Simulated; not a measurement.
# Quasiparticle gap of RbBrF4 (layers cut from the bulk crystal)

Wanted: the fundamental gap of RbBrF4 (layers cut from the bulk crystal) with a many-body correction, and what it costs.

Program: an electronic-structure code. Level of theory: PBE, then G0W0 on it, plane waves, PAW. Results are calculated unless marked as measured.

Report form: the programs' logs are mostly left out.

## 1. Set-up

The cell holds 12 atoms: 8 F, 2 Rb and 2 Br. Its edges and angles: a = 6.351 Å, b = 6.351 Å, c = 32.500 Å, α = 90.0°, β = 90.0°, γ = 90.0°. It derives from RbBrF4. Vacuum lies along c.

As a file:

```cif
data_structure
_symmetry_space_group_name_H-M 'P 1'
_symmetry_Int_Tables_number 1
_cell_length_a 6.3510
_cell_length_b 6.3510
_cell_length_c 32.5000
_cell_angle_alpha 90.000
_cell_angle_beta 90.000
_cell_angle_gamma 90.000
_cell_volume 1310.89
loop_
_atom_site_label
_atom_site_type_symbol
_atom_site_fract_x
_atom_site_fract_y
_atom_site_fract_z
_atom_site_occupancy
F1 F 0.96720 0.23480 0.45892 1
F2 F 0.76520 0.73480 0.45892 1
F3 F 0.26520 0.53280 0.45892 1
F4 F 0.46720 0.03280 0.45892 1
Rb5 Rb 0.11620 0.88380 0.50000 1
Rb6 Rb 0.61620 0.38380 0.50000 1
Br7 Br 0.11620 0.38380 0.50000 1
Br8 Br 0.61620 0.88380 0.50000 1
F9 F 0.26520 0.53280 0.54108 1
F10 F 0.46720 0.03280 0.54108 1
F11 F 0.76520 0.73480 0.54108 1
F12 F 0.96720 0.23480 0.54108 1
```

The start is a generated structure, not a measured one. The default PAW set here is soft_2. Its files were made with PBE. The Coulomb interaction is cut off across the vacuum.

## 2. Relaxing the structure

A relaxation at this level of theory: leftover forces would pass straight into the levels.

This step: DFT, PBE-D3(BJ), plane waves, PAW.

The input, input.yaml:

```yaml
crystal:
  lattice:
    - [6.351, 0.0, 0.0]
    - [0.0, 6.351, 0.0]
    - [0.0, 0.0, 32.5]
  atoms:
    - { symbol: F, position: [0.9672005, 0.2347995, 0.4589224061] }
    - { symbol: F, position: [0.7652005, 0.7347995, 0.4589224061] }
    - { symbol: F, position: [0.2652005, 0.5327995, 0.4589224061] }
    - { symbol: F, position: [0.4672005, 0.0327995, 0.4589224061] }
    - { symbol: Rb, position: [0.1162005, 0.8837995, 0.5] }
    - { symbol: Rb, position: [0.6162005, 0.3837995, 0.5] }
    - { symbol: Br, position: [0.1162005, 0.3837995, 0.5] }
    - { symbol: Br, position: [0.6162005, 0.8837995, 0.5] }
    - { symbol: F, position: [0.2652005, 0.5327995, 0.5410775939] }
    - { symbol: F, position: [0.4672005, 0.0327995, 0.5410775939] }
    - { symbol: F, position: [0.7652005, 0.7347995, 0.5410775939] }
    - { symbol: F, position: [0.9672005, 0.2347995, 0.5410775939] }
  periodic: [true, true, false]
kpoints:
  mp_grid: { grid: [4, 4, 1] }
hamiltonian:
  xc: pbe
  dispersion: d3bj
scf:
  occupations: { method: fermi_dirac, width: 0.02 }
relax:
  f_tol: 0.01
  max_steps: 100
  cell: {}
```

The run is started by

```
$ dft run input.yaml --threads 4 --pin off --max-ram 17510MiB --backend cpu --events-out ev --progress --plain --runs-dir out
```

Elapsed: 1.8 min, on 4 threads of Arm Neoverse V1, shared host; peak memory 2.4 GiB.

Relaxation path:

| step | energy less that of the first step (eV) | largest force component (eV/Å) | volume (Å³) |
| --- | --- | --- | --- |
| 1 | 0.0000 | 0.4465 | 1310.89 |
| 2 | -0.6568 | 0.1837 | 1441.36 |
| 3 | -0.7360 | 0.0551 | 1509.18 |
| 4 | -0.7375 | 0.0039 | 1508.77 |
| 5* | -1.0048 | 0.0054 | 1508.77 |
| 6 | -1.0717 | 0.0194 | 1568.96 |
| 7 | -1.0535 | 0.0281 | 1640.46 |
| 8 | -1.0601 | 0.0027 | 1634.01 |
| 9* | -1.1545 | 0.0053 | 1634.01 |
| 10 | -1.1502 | 0.0031 | 1655.97 |
| 11* | -1.1596 | 0.0036 | 1655.97 |
| 12 | -1.1567 | 0.0065 | 1664.82 |
| 13* | -1.1601 | 0.0063 | 1664.82 |

Relaxation steps marked * repeat the geometry before them on a plane-wave basis chosen anew for their cell, so energy and pressure can jump there.

The run keeps the 16 symmetry operations that it works with, so distortions that break them were not tested.

| cell as run | before | after | change |
| --- | --- | --- | --- |
| a (Å) | 6.351 | 7.157 | +12.7 % |
| b (Å) | 6.351 | 7.157 | +12.7 % |

The atoms that moved most (Å, along periodic axes as changes of fractional coordinates times the final cell, across vacuum about the mean position):

| atom | dx | dy | dz | length |
| --- | --- | --- | --- | --- |
| F11 | -0.068 | 0.068 | -0.020 | 0.098 |
| F2 | -0.068 | 0.068 | 0.020 | 0.098 |
| F12 | 0.068 | 0.068 | -0.020 | 0.098 |
| F1 | 0.068 | 0.068 | 0.020 | 0.098 |
| F10 | 0.068 | -0.068 | -0.020 | 0.098 |
| F9 | -0.068 | -0.068 | -0.020 | 0.098 |
| F4 | 0.068 | -0.068 | 0.020 | 0.098 |
| F3 | -0.068 | -0.068 | 0.020 | 0.098 |

## 3. The PBE band structure

The cheap functional maps the bands first; the places of the edges decide which points the dearer methods must see.

This step: DFT, PBE, plane waves, PAW.

The cell differs from the one that the last finished run ended in (c 32.500 → 28.500 Å).

The input, input.yaml:

```yaml
crystal:
  lattice:
    - [7.1571801264, 0.0, 0.0]
    - [0.0, 7.1571801264, 0.0]
    - [0.0, 0.0, 28.5]
  atoms:
    - { symbol: F, position: [0.9767126762, 0.2443116762, 0.45385248] }
    - { symbol: F, position: [0.7556883238, 0.7443116762, 0.45385248] }
    - { symbol: F, position: [0.2556883238, 0.5232873238, 0.45385248] }
    - { symbol: F, position: [0.4767126762, 0.0232873238, 0.45385248] }
    - { symbol: Rb, position: [0.1162005, 0.8837995, 0.5] }
    - { symbol: Rb, position: [0.6162005, 0.3837995, 0.5] }
    - { symbol: Br, position: [0.1162005, 0.3837995, 0.5] }
    - { symbol: Br, position: [0.6162005, 0.8837995, 0.5] }
    - { symbol: F, position: [0.2556883238, 0.5232873238, 0.54614752] }
    - { symbol: F, position: [0.4767126762, 0.0232873238, 0.54614752] }
    - { symbol: F, position: [0.7556883238, 0.7443116762, 0.54614752] }
    - { symbol: F, position: [0.9767126762, 0.2443116762, 0.54614752] }
  periodic: [true, true, false]
kpoints:
  mp_grid: { grid: [2, 2, 1] }
  band_path:
    path: [[0, 0, 0], [0.5, 0, 0], [0.5, 0.5, 0], [0, 0.5, 0], [0, 0, 0]]
    npoints: 10
hamiltonian:
  xc: pbe
scf:
  occupations: { method: fermi_dirac, width: 0.02 }
  n_extra_bands: 8
output:
  eigenvalues: true
  forces: true
  stress: true
  write_density: true
  write_potential: true
  elf: true
  volumetric_format: npy
```

Elapsed: 26 s, on 4 threads; peak memory 2.7 GiB; 100 s of CPU time.

Numbers from this step:

- filled bands: 44
- gap: 3.555 eV
- valence top at: Γ
- conduction bottom at: Γ
- least direct gap: 3.555 eV
- cell height: 28.50 Å
- thickness between outer atoms: 2.630 Å
- ionisation potential (top face): 8.080 eV
- electron affinity (top face): 4.525 eV

The gap is direct, at Γ.

The electronic bands at the labelled points (eV, zero at the top of the highest nominally filled band):

| point | band 41 | band 42 | band 43 | band 44 | band 45 | band 46 | band 47 | band 48 |
| --- | --- | --- | --- | --- | --- | --- | --- | --- |
| Γ | -1.26 | -1.13 | 0.00 | 0.00 | 3.55 | 3.91 | 4.19 | 4.19 |
| halfway | -1.23 | -1.15 | -0.01 | -0.01 | 3.60 | 3.85 | 4.16 | 4.17 |
| X | -1.18 | -1.18 | -0.02 | -0.02 | 3.72 | 3.72 | 4.14 | 4.14 |
| halfway | -1.18 | -1.18 | -0.02 | -0.02 | 3.71 | 3.71 | 4.12 | 4.12 |
| S | -1.18 | -1.18 | -0.03 | -0.03 | 3.71 | 3.71 | 4.10 | 4.10 |
| halfway | -1.18 | -1.18 | -0.02 | -0.02 | 3.71 | 3.71 | 4.12 | 4.12 |
| Y | -1.18 | -1.18 | -0.02 | -0.02 | 3.72 | 3.72 | 4.14 | 4.14 |
| halfway | -1.23 | -1.15 | -0.01 | -0.01 | 3.60 | 3.85 | 4.16 | 4.17 |
| Γ | -1.26 | -1.13 | 0.00 | 0.00 | 3.55 | 3.91 | 4.19 | 4.19 |

Valence density in the ca plane at fractional y = 0.384, with atoms of Rb and Br within 0.2 Å of it. It is the smooth field of the valence electrons, not physical close to the nuclei.

Ten steps, logarithmic in the rise over the least value, from '0' (0.0 e/Å³) to '9' (2.0 e/Å³), each cell a mean:
```
00000000000000012455566655542100000000000000
00000000000000001344333334432000000000000000
00000000000000001222222222221000000000000000
00000000000000000112344432110000000000000000
00000000000000000013577753100000000000000000
00000000000000000025799985200000000000000000
00000000000000000136999996310000000000000000
00000000000000000136999996310000000000000000
00000000000000000025899985200000000000000000
00000000000000000013578763100000000000000000
00000000000000000012344432110000000000000000
00000000000000001122222222221000000000000000
00000000000000001344333334432000000000000000
00000000000000012455556655542100000000000000
00000000000000012456688876542100000000000000
00000000000000001346788876432000000000000000
00000000000000001246775786421000000000000000
00000000000000001346787876431000000000000000
00000000000000012456788876542100000000000000
```
Columns run along c (16.0 Å, from fractional 0.22 to 0.78 of the cell), rows up along a (7.2 Å). Atoms in or near the plane, at fractional coordinates: Rb at (0.50, 0.62), Br at (0.50, 0.12).

Electrostatic potential energy in the ca plane at fractional y = 0.384, with atoms of Rb and Br within 0.2 Å of it. With pseudopotentials it is smooth inside the atoms' cores, unlike the true potential.

Values in eV, 10 rows by 16 columns, each cell a mean:
```
  0   0   0   0   0   0  -3  -7  -4   0   0   0   0   0   0   0
  0   0   0   0   0   0  -2  -5  -3  -1   0   0   0   0   0   0
  0   0   0   0   0  -1  -7 -25 -10  -2   0   0   0   0   0   0
  0   0   0   0  -1  -2 -16 -44 -24  -3  -1   0   0   0   0   0
  0   0   0   0   0  -2 -11 -38 -17  -2  -1   0   0   0   0   0
  0   0   0   0   0  -1  -3  -8  -4  -1   0   0   0   0   0   0
  0   0   0   0   0   0  -2  -4  -3   0   0   0   0   0   0   0
  0   0   0   0   0   0  -6 -25 -10  -1   0   0   0   0   0   0
  0   0   0   0   0   0 -16 -45 -25  -1   0   0   0   0   0   0
  0   0   0   0   0   0 -11 -38 -17  -1   0   0   0   0   0   0
```
Columns run along c (16.0 Å, from fractional 0.24 to 0.80 of the cell; values clipped at the 3rd and 97th percentile), rows up along a (7.2 Å). Atoms in or near the plane, at fractional coordinates: Rb at (0.50, 0.62), Br at (0.50, 0.12).

## 4. The quasiparticle correction

G0W0 replaces the xc potential by the self-energy, built once from these orbitals. Only a window of levels is corrected, while the sums run over the empty bands that the input names.

This step: G0W0 on PBE, plane waves, PAW.

input.yaml, the sections that differ from step 3:

```yaml
kpoints:
  mp_grid: { grid: [2, 2, 1] }
scf:
  occupations: { method: fixed }
  convergence: { dr2_threshold: 1.0e-10 }
gw:
  n_empty_bands: 1000
  ecut_chi: 45.0
  qp_bands: [v4, c4]
  qp_kpoints: band_edges
  screening: { model: contour_deformation }
# crystal, hamiltonian: as in step 3
# output: removed
```

The job ended after 8.8 min (4 threads; peak memory 14 GiB).

This step gave:

```
bands summed                                 : 1044
plane waves in the screening matrix          : 1003
q-points in the mesh                         : 4
G0W0 gap on the mesh                         : 8.701 eV
k of the valence top                         : 0, 0, 0
k of the conduction bottom                   : 0, 0, 0
starting gap on the mesh                     : 3.555 eV
Z at the valence top                         : 0.8212
Z at the conduction bottom                   : 0.8474
least direct G0W0 gap on the computed points : 8.701 eV
```

The gap on the mesh goes from 3.55 eV to 8.70 eV, a correction of +5.15 eV. Between the two edge states, bare exchange in place of the xc potential would open the gap by 10.34 eV, and correlation takes back 5.19 eV.

Limits: finite bands, cutoff and mesh; coarse mesh for a sheet; no spin-orbit coupling. v1 is the top filled band, c1 the lowest empty one. Levels before and after the correction, in eV, zero at the valence-band top of each column:

|  | conduction bottom | valence top |
| --- | --- | --- |
| Kohn-Sham | 3.55 | 0.00 |
| G0W0 | 8.70 | 0.00 |

|  | level | occupation | energy (eV) |
| --- | --- | --- | --- |
| Kohn-Sham | Γ v4 | 2 | -1.258 |
| Kohn-Sham | Γ v3 | 2 | -1.133 |
| Kohn-Sham | Γ v2-v1 | 2 | 0.000 |
| Kohn-Sham | Γ c1 | 0 | 3.555 |
| Kohn-Sham | Γ c2 | 0 | 3.909 |
| Kohn-Sham | Γ c3-c4 | 0 | 4.191 |
| G0W0 | Γ v4 | 2 | -0.760 |
| G0W0 | Γ v3 | 2 | -0.596 |
| G0W0 | Γ v2-v1 | 2 | 0.000 |
| G0W0 | Γ c1 | 0 | 8.701 |
| G0W0 | Γ c2 | 0 | 9.243 |
| G0W0 | Γ c3-c4 | 0 | 9.498 |

The parts of the quasiparticle energy at the two band edges (eV; QP = start + Σx + Σc − Vxc):

| run | edge | start | Σx | Σc | Vxc | Z | QP |
| --- | --- | --- | --- | --- | --- | --- | --- |
| G0W0 | valence top | -8.08 | -27.05 | 3.61 | -21.02 | 0.82 | -10.49 |
| G0W0 | conduction bottom | -4.53 | -16.13 | -1.58 | -20.44 | 0.85 | -1.79 |

## 5. What spin-orbit coupling does to the gap

Spin-orbit coupling can split or shift the edges; a non-collinear run measures by how much.

This step: DFT, PBE with spin-orbit coupling, plane waves, PAW.

Changes to input.yaml since step 4:

```diff
@@ -21,2 +21,5 @@
   mp_grid: { grid: [2, 2, 1] }
+  band_path:
+    path: [[0.0, 0.0, 0.0], [0.5, 0.0, 0.0], [0.5, 0.5, 0.0], [0.0, 0.5, 0.0]]
+    npoints: 1
 hamiltonian:
@@ -25,8 +28,9 @@
   occupations: { method: fixed }
-  convergence: { dr2_threshold: 1.0e-10 }
-gw:
-  n_empty_bands: 1000
-  ecut_chi: 45.0
-  qp_bands: [v4, c4]
-  qp_kpoints: band_edges
-  screening: { model: contour_deformation }
+  n_extra_bands: 16
+magnetization:
+  noncollinear: true
+  spin_orbit: true
+output:
+  eigenvalues: true
+  forces: true
+  stress: true
```

Wall time 91 s (4 threads); peak memory 5.9 GiB; 6 min of CPU time.

This step gave:

| Item | Value |
| --- | --- |
| gap | 3.537 eV |
| valence top at | Γ |
| conduction bottom at | Γ |
| least direct gap | 3.537 eV |
| cell height | 28.50 Å |
| thickness between outer atoms | 2.630 Å |
| ionisation potential (top face) | 8.085 eV |
| electron affinity (top face) | 4.548 eV |

The gap stands −0.02 eV against PBE.

With spin-orbit coupling the PBE gap goes from 3.555 eV to 3.537 eV, a change of −0.018 eV, read at the same corners and edge points and on the mesh. Added to the G0W0 gap, 8.701 eV, it gives 8.684 eV.

## 6. Outcome

- PBE gap: 3.55 eV, direct
- G0W0 gap on the mesh: 8.70 eV, from k = Γ to k = Γ
- with the spin-orbit change: 8.68 eV
- GW settings: 2×2×1 mesh, 1000 empty bands, screening to 45 eV
- known limits: not at the basis limit; coarse mesh for a sheet

G0W0 changes the gap by +5.15 eV, from 3.55 eV to 8.70 eV on the mesh: the valence edge shifts by −2.41 eV and the conduction edge by +2.73 eV on the run's own scale; in a sheet such absolute shifts are far from their band limit. Z is 0.82 and 0.85 at the edges, as usual for well-defined quasiparticles. The GW step took 8.8 min, about 20 times the 26 s of the PBE step. Bands and cutoff are finite, so the gap is not at the basis limit. The miss can reach some tenths of an eV and take either sign; the mesh is an error of its own. The mesh in the plane is coarse for a sheet; gap and any exciton binding can still move on denser ones.

[Paths, hosts, dates, memory and timing lines, banners, echoed tables and standing remarks are left out of the program output.]

[Logs are printed without paths, hosts, clocks, repeated set-up lines and the standing remarks that a program may print on its own settings, such as how far it seeks lower states.]

[Runs of the session that timed out or met a known fault of the program may be left out.]

[Cells called generated may have been cut or substituted from an entry of the Crystallography Open Database or the Materials Project.]

[Hosts, paths, dates, database ids (printed as entryN), source tags and the programs' standing remarks are cut or masked in the printed files.]
